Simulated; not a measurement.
# BiSe (Fm-3m): phonons and vibrational spectra, part 2 of 2

Wanted: vibrations and spectra of BiSe (Fm-3m); the cell is already relaxed. After the zone centre comes a 4×4×4 q mesh on a 12×12×12 k mesh.

DFT PBEsol, scalar-relativistic, plane waves, PAW; PAW set soft_1.

So far. Step 2 (Zone-centre response): Before it was imposed, the acoustic sum rule was missed by 5.4e-5 eV/Å². Small misses are needed for a sound result but don't prove that mesh and cutoff are converged. The lowest optical mode is real, 107 cm⁻¹.

## Step 3: Response at finite wavevector

Stability and thermal properties need the whole zone. Linear response on a 4×4×4 q mesh gives force constants as far as a supercell of that size would.

Input file input.yaml:

```yaml
crystal:
  lattice:
    - [0.0, 3.0302887857, 3.0302887857]
    - [3.0302887857, 0.0, 3.0302887857]
    - [3.0302887857, 3.0302887857, 0.0]
  atoms:
    - { symbol: Bi, position: [0.0, 0.0, 0.0] }
    - { symbol: Se, position: [0.5, 0.5, 0.5] }
kpoints:
  mp_grid: { grid: [12, 12, 12] }
hamiltonian:
  xc: pbesol
  pseudopotentials: { kind: paw, paw: { folder: soft_1 }, xc_functional: pbe }
scf:
  occupations: { method: methfessel_paxton, width: 0.2 }
output:
  eigenvalues: true
phonons:
  method: dfpt
  qmesh: [4, 4, 4]
  temperatures: { t_max: 1000, t_step: 50 }
  qpath:
    path:
      - [[0.0, 0.0, 0.0], [0.5, 0.0, 0.5], [0.625, 0.25, 0.625]]
      - [[0.375, 0.375, 0.75], [0.0, 0.0, 0.0], [0.5, 0.5, 0.5], [0.5, 0.25, 0.75], [0.5, 0.0, 0.5]]
    npoints: 10
```

Command:

```sh
$ dft run input.yaml --threads 4 --pin off --max-ram 10240MiB --backend cpu --events-out ev --progress --plain --runs-dir out
```

Numbers of over 12 decimals in the logs are rounded to 6 here.

Log:

```text
[...]
Crystal: 2 atoms, lattice volume = 55.652 Å³
Basis set: ecut = 420 eV, 1067 PW (Γ), exchange–correlation on 60×60×60 points (8 copies of the dense FFT grid, shifted against one another)
Bands: 20, of which v1, the nominal top of the filled ones, is band 16 counted from 1 (15 counted from 0)
Symmetry: 48 space group operations
k-points: 72 of 1728
[...]
SCF iter   1: F=—  HF=-17669.204036 eV  |F-HF|=—  |Δ(HF+E_count)|=         —  Δρ=2.42e-2  dr2=4.57e-1  ethr=3.10e-3  ⟨swp⟩=5.7  Hψ=6682  notcnv=0
[...]
SCF iter  10: F=-17669.047173 eV  HF=-17669.047173 eV  |F-HF|=7.28e-12  |Δ(HF+E_count)|=  6.91e-11  S|Δr|=    0.00e0  Δρ=7.57e-8  dr2=2.36e-12  ethr=1.00e-12  ⟨swp⟩=5.9  Hψ=7590  notcnv=0
SCF 1 converged in 10 iterations: F = -17669.047173 eV  dr2 = 2.36e-12
[...]
phonons: the bands overlap, so this run is a metal and interpolates without the dipole-dipole term. If the crystal is really an insulator or semiconductor, its LO-TO splitting is missing
NSCF: frozen V_eff on 72 k-points
WARN: eigensolver did not converge in 11 slots of this pass, the one above among them; of largest residual over every band (k=40): 1 band(s) unlocked (lowest unlocked band 19, counted from 0; max residual 2.79e-3 eV among the unlocked bands, 2.79e-3 eV over every band); of lowest unlocked band (k=27): band 19
[...]
DFPT response loops at q = (0, 0, 0) (fractional): preconditioner auto → Kerker (q_TF=auto, 2.475 Å⁻¹) (partly filled bands, converged f_vac=0.003); β = 1.00, the filter's whole step (`scf.mixing.beta` (0.50) is not read by the response loops under this deck's `scf.mixing.preconditioner`; to damp them name `kerker` or `kerker_dos`, under which they read `scf.mixing.beta`, and type it under 1.00, their step now; both keys bind the ground state too); Broyden in place of MSR1
[...]
SCF converged after 10 iterations
[...]
Free energy (F): -17669.047173 eV
[...]
Internal energy: -17669.048600 eV  (E = F + TS)
E sigma→0 (E₀):  -17669.047530 eV
Entropy (-TS):   0.001427 eV (0.713 meV/atom)
Fermi energy:    10.389057 eV
[...]
--- Band table (eV; the first three rows and the last of 72) ---
  k-point 0: bands = [... 12 lower, 7.3056, 7.3056, 7.3056, 13.0267, 13.0267, 13.0267, 15.6152, 15.6152]
  k-point 1: bands = [... 12 lower, 7.3251, 7.3251, 7.3886, 12.5721, 12.7300, 12.7300, 15.4751, 15.7667]
  k-point 2: bands = [... 12 lower, 7.3853, 7.3853, 7.5980, 11.6770, 12.0656, 12.0656, 15.3828, 16.1858]
  k-point 71: bands = [... 12 lower, 4.7424, 4.7424, 8.3262, 10.2556, 14.0367, 14.0367, 16.4399, 16.4399]
--- Phonons (Γ-DFPT): 2 representative perturbations + reference (Σ response iterations 6) ---
  ASR residual: 4.951e-5 → 0.000e0 eV/Å²; symmetrization residual: 1.410e-5 eV/Å²
  ASR residual per site (eV/Å²): 3.60e-5 4.95e-5
  Γ frequencies (cm⁻¹): 0.00 0.00 0.00 107.48 107.48 107.48
--- Phonons (arbitrary-q DFPT): 8 irreducible q on the 4×4×4 mesh ---
  q = [0.0000, 0.0000, 0.0000] (star 1, of the zone-centre solve; hermiticity 1.16e-5, symmetrization 6.93e-12): -0.00 -0.00 0.00 107.48 107.48 107.48
  q = [0.0000, 0.0000, 0.2500] (star 8, 2 solved perturbations on 936 of 1728 k-point pairs; hermiticity 1.78e-5, symmetrization 1.40e-11): 44.27 44.27 58.27 84.93 84.93 106.30
[...]
q = [0.0000, 0.2500, 0.2500] (star 6, 4 solved perturbations in 1608 linear systems a pass and spin channel, the states on 510 of 1728 k-point pairs; hermiticity 1.10e-5, symmetrization 6.81e-13): -15.99 -15.99 77.44 86.27 86.27 123.97
[...]
sum rule: each row above includes the acoustic sum rule's correction from the zone centre's row sums; it moved no ω² by more than (0.41 cm⁻¹)²
  mesh force constants: q→R imaginary residual 2.26e-18; ASR residual 4.951e-5 → 0.000e0 eV/Å²; symmetrization residual 4.441e-15 eV/Å²
  interpolated dispersion: 62 rows × 6 modes
  density of states and harmonic sums: on the 20×20×20 q-mesh, interpolated from the force constants of a 4×4×4 supercell (no non-analytic term)
  largest difference from the sums on the solved wave vectors: F 9.34e-2 eV, S 1.16e-4 and C_V 2.42e-5 eV/K
  zero-point energy: 0.026807 eV/cell   skipped modes (ω ≤ 0): 139, of them read as no rigid motion or as one in doubt: 136 (4.373e-1 modes/cell left out, lowest -43.63 cm⁻¹)   left out of the sums: 7.29e-2 of the cell's modes: C_V's classical limit lies that fraction below 3 k_B per atom; for a crystal, a wire or a layer, F and S can be off by more, and a phonons.interpolated_qmesh denser along its periods is the remedy for the sampling
```

Elapsed: 5.8 min, on 4 threads of Arm Neoverse V2, shared host; peak memory 4.2 GiB; 22 min of CPU time.

This step gave:

```
sum-rule residual before enforcement                    : 4.95e-5 eV/Å²
lowest frequency on the path                            : -43.63 cm⁻¹
highest frequency on the path or at a solved wavevector : 133.7 cm⁻¹
lowest mode on the q mesh (acoustic modes at Γ apart)   : -43.63 cm⁻¹
```

Frequencies (cm⁻¹) solved at each irreducible wavevector; negative means imaginary. Frequencies by wavevector, by row:

```
q in reciprocal lattice units  star  mode 1  mode 2  mode 3  mode 4  mode 5  mode 6
                        0 0 0     1       0       0       0   107.5   107.5   107.5
                     0 0 0.25     8    44.3    44.3    58.3    84.9    84.9   106.3
                     0 0 -0.5     4    64.3    64.3      93   116.4   116.4   133.7
                  0 0.25 0.25     6     -16     -16    77.4    86.3    86.3     124
                  0 0.25 -0.5    24    51.2    55.6    67.7      90    93.2     103
                 0 0.25 -0.25    12   -35.2    65.1    68.7    86.2   115.2   127.9
                  0 -0.5 -0.5     3   -43.6   -43.6    28.4    65.4    65.4    74.1
              0.25 -0.5 -0.25     6   -14.9   -14.9      70      70    77.3   118.8
```

Interpolated from a 4×4×4 q mesh. Phonon branches along the path, in cm⁻¹:

```
    point  branch 1  branch 2  branch 3  branch 4  branch 5  branch 6
        Γ         0         0         0       108       108       108
  halfway       -16       -16        77        86        86       124
        X       -44       -44        28        65        65        74
  halfway        12        20        22        66        71        73
        U       -13        56        66        72        82        94
jump to K       -13        56        66        72        82        94
  halfway       -36        59        68        77       104       120
        Γ         0         0         0       108       108       108
  halfway        44        44        58        85        85       106
        L        64        64        93       116       116       134
  halfway        57        59        76        94        95       127
        W       -15       -15        70        70        77       119
  halfway       -34        18        60        64        73        86
        X       -44       -44        28        65        65        74
```

The phonon branches as a text plot (rows in cm⁻¹):

```
    130 |                    **                 *******
    123 |    ****           *  **              *       ***
    115 |   *               **** *            * ****      **
    108 |***     *         *      ********  ** *    **      *
    100 |  *               *    **  **   ***  *      *
     93 |   *             *       ***     *     ****  *      *
     86 |    **** **     ** ****  **       *** *    *  **
     78 |      ***  *   ** *    *             *      ** ****  *
     71 |    **   ** *************           *         **********
     64 |           **** ******* *             *******      *****
     56 |   *            **     *           * *      ***
     49 |           *   *        ***       * *          *     *
     41 |  *            *         **        *
     34 |                           *     **
     27 |            **             *     *                    **
     19 | *            **            *   *                    *
     12 |              *             *  **               *  **
      4 |                               *
     -3 |*               *            **
    -10 | *               *          *                     *
    -18 |  *******                  *                     **
    -25 |                  *      **                        *  *
    -33 |         **        *** **                           *
    -40 |           ***        *                              ***
         Γ           X  U|K            Γ         L        W     X
```

Tetrahedra on a 20×20×20 mesh, mean over bins of 2 cm-1. Interpolated from a 4×4×4 q mesh. Table of phonon density of states by wavenumber; read off at these points:

wavenumber (cm⁻¹), phonon density of states (1/cm⁻¹/cell) and a bar:
```
    -43.0      0.000 
    -39.0      0.002 
    -33.0      0.006 #
    -29.0      0.010 ##
    -23.0      0.016 ####
    -19.0      0.016 ####
    -15.0      0.015 ####
     -9.0      0.012 ###
     -5.0      0.010 ###
      1.0      0.010 ##
      5.0      0.010 ##
      9.0      0.010 ###
     15.0      0.011 ###
     19.0      0.012 ###
     25.0      0.015 ####
     29.0      0.017 ####
     33.0      0.019 #####
     39.0      0.023 ######
     43.0      0.026 ######
     49.0      0.033 ########
     53.0      0.042 ##########
     59.0      0.077 ###################
     61.0      0.096 ########################
     63.0      0.086 #####################
     67.0      0.054 #############
     71.0      0.121 ##############################
     73.0      0.097 ########################
     77.0      0.085 #####################
     83.0      0.079 ####################
     87.0      0.059 ###############
     91.0      0.054 #############
     97.0      0.040 ##########
    101.0      0.037 #########
    107.0      0.048 ############
    111.0      0.050 ############
    115.0      0.053 #############
    121.0      0.062 ################
    125.0      0.043 ###########
    131.0      0.006 #
    135.0      0.000
```

The partial phonon density of states has structure finer than the step of the table below, so its rows give means over 5 cm⁻¹, whole bins alone (the curve runs from -52 to 147 cm⁻¹). Peaks (cm⁻¹: height): Bi 61.9: 0.0816, 71.9: 0.0767; Se -19.4: 0.0140, 23.1: 0.0123, 90.7: 0.0412, 121.9: 0.0509.

Phonopy on the run's constants, 17x17x17 mesh, Gaussian sigma 2.0 cm-1. Interpolated from a 4×4×4 q mesh. The partial phonon density of states by wavenumber; means over each step; values in 1/cm⁻¹/cell:

```
wavenumber (cm⁻¹)       Bi       Se
              -45   5.0e-5   2.8e-4
              -40   3.3e-4  0.00155
              -35  0.00125  0.00404
              -30  0.00382  0.00908
              -25  0.00540   0.0104
              -20  0.00842   0.0126
              -15  0.00648  0.00800
              -10  0.00459  0.00564
               -5  0.00244  0.00427
                0   6.8e-4  0.00130
                5   5.5e-4   7.3e-4
               10  0.00274  0.00353
               15  0.00452  0.00640
               20  0.00868  0.00990
               25  0.00904   0.0104
               30  0.00647  0.00763
               35   0.0108  0.00906
               40   0.0159   0.0109
               45   0.0170  0.00858
               50   0.0271  0.00815
               55   0.0463  0.00673
               60   0.0749  0.00483
               65   0.0631  0.00946
               70   0.0708   0.0252
               75   0.0683   0.0272
               80   0.0535   0.0281
               85   0.0404   0.0280
               90   0.0225   0.0361
               95  0.00936   0.0306
              100  0.00497   0.0345
              105  0.00362   0.0374
              110  0.00273   0.0447
              115  0.00161   0.0482
              120  0.00118   0.0481
              125   5.6e-4   0.0408
              130   1.0e-4   0.0158
              135   4.0e-6  0.00142
              140        0   1.2e-5
```

Second derivatives of the energy by pair, one row for each kind of neighbour of each atom listed. Each entry sums the pair over the periodic images of the supercell that the q mesh stands for, and in a polar crystal it holds the long-range dipole part too. Force constants by pair, by row:

```
atom  neighbour  distance (Å)  third of the trace (eV/Å²)  along the pair's line (eV/Å²)
 Bi1     itself             0                       3.353                              –
 Bi1         Se          3.03                     -0.3061                        -0.6413
 Bi1         Bi         4.285                     -0.0459                        -0.3878
 Bi1         Se         5.249                     -0.0178                        -0.0151
 Bi1         Bi         6.061                     -0.1213                        -0.4405
 Bi1         Se         6.776                     -0.0044                         0.0186
 Bi1         Bi         7.423                     8.00e-4                         0.0034
 Se2     itself             0                       2.382                              –
 Se2         Bi          3.03                     -0.3061                        -0.6413
 Se2         Se         4.285                      0.0441                        -0.0693
 Se2         Bi         5.249                     -0.0178                        -0.0151
 Se2         Se         6.061                     -0.2999                        -0.9526
 Se2         Bi         6.776                     -0.0044                         0.0186
 Se2         Se         7.423                      0.0164                         0.0247
```

Symmetry leaves 8 wavevectors to solve. The lowest mode among them, the acoustic zeros apart, lies at q = (0, -0.5, -0.5) and is imaginary, 43.6i cm⁻¹, so the energy falls along it.

## Step 4: Isotope substitution

An isotope changes the mass and not the force constants, so no new electronic calculation is needed; the shifts show which modes move this element.

The same force constants with the mass of Se changed from 78.971 to 81.917 u (phonopy, no LO-TO term). Both lists are sorted by frequency; levels can cross, so a row need not hold one and the same mode. Modes under 3 cm⁻¹ are left out. Isotope shifts, by row:

```
          q  rank  natural mass (cm⁻¹)  changed mass (cm⁻¹)
      0 0 0     4                107.5                106.1
      0 0 0     5                107.5                106.1
      0 0 0     6                107.5                106.1
   0 0 0.25     1                44.27                44.14
   0 0 0.25     2                44.27                44.14
   0 0 0.25     3                58.27                58.04
   0 0 0.25     4                84.93                83.64
   0 0 0.25     5                84.93                83.64
   0 0 0.25     6                106.3                104.8
   0 0 -0.5     1                64.28                64.28
   0 0 -0.5     2                64.28                64.28
   0 0 -0.5     3                93.03                93.03
   0 0 -0.5     4                116.4                114.3
   0 0 -0.5     5                116.4                114.3
   0 0 -0.5     6                133.7                131.3
0 0.25 0.25     1               -15.99               -15.85
0 0.25 0.25     2               -15.99               -15.85
0 0.25 0.25     3                77.44                77.41
0 0.25 0.25     4                86.27                85.43
0 0.25 0.25     5                86.27                85.43
0 0.25 0.25     6                  124                121.8
```

A mode of this element alone would shift by -1.81 %. The highest zone-centre frequency without the field goes from 107.5 to 106.1 cm⁻¹ (-1.3 %). The product of the frequency ratios over all optical modes at Γ is 0.961; the product rule, (m/m′)^(3k/2) (M′/M)^(3/2) with k = 1 such atoms and M the mass of the cell, gives 0.961.

## Step 5: Summary of results

```
space group (within 0.01 Å)                             : Fm-3m
volume per atom                                         : 27.8 Å³
electronic character                                    : no gap on this mesh
highest optical mode at the zone centre (no LO-TO term) : 107 cm⁻¹
lowest optical zone-centre mode                         : 107 cm⁻¹
lowest mode on the q mesh (acoustic modes at Γ apart)   : -43.6 cm⁻¹
highest frequency on the path or at a solved wavevector : 134 cm⁻¹
imaginary modes on the 4×4×4 q mesh                     : yes
```

In words: Modes are clearly imaginary (beyond 10i cm⁻¹) at 4 of the 8 irreducible wavevectors, most at q = (0, -0.5, -0.5) (43.6i cm⁻¹), so this structure is not a minimum of the energy. The optical modes at Γ form one degenerate level at 107 cm⁻¹. The highest mode in this list at Γ, 107.5 cm⁻¹, is mostly motion of Se (73 % of the kinetic energy). With no gap, or one that is small against the smearing, the frequencies hang on the k mesh and the smearing, most of all near Kohn anomalies. The phonon runs are without spin polarisation, although the cell has an odd electron count. Spin-orbit coupling is left out, which can matter for the heavy elements here. The PAW files were made for PBE and serve the other functionals too. A phonon run warned that its eigensolver left some bands unconverged in a pass. These are harmonic frequencies at zero temperature: anharmonic shifts, linewidths and thermal expansion are left out.

[Logs are printed without paths, hosts, clocks, repeated set-up lines and the standing remarks that a program may print on its own settings, such as how far it seeks lower states.]

[Hosts, paths, dates, database ids (printed as entryN), source tags and the programs' standing remarks are cut or masked in the printed files.]
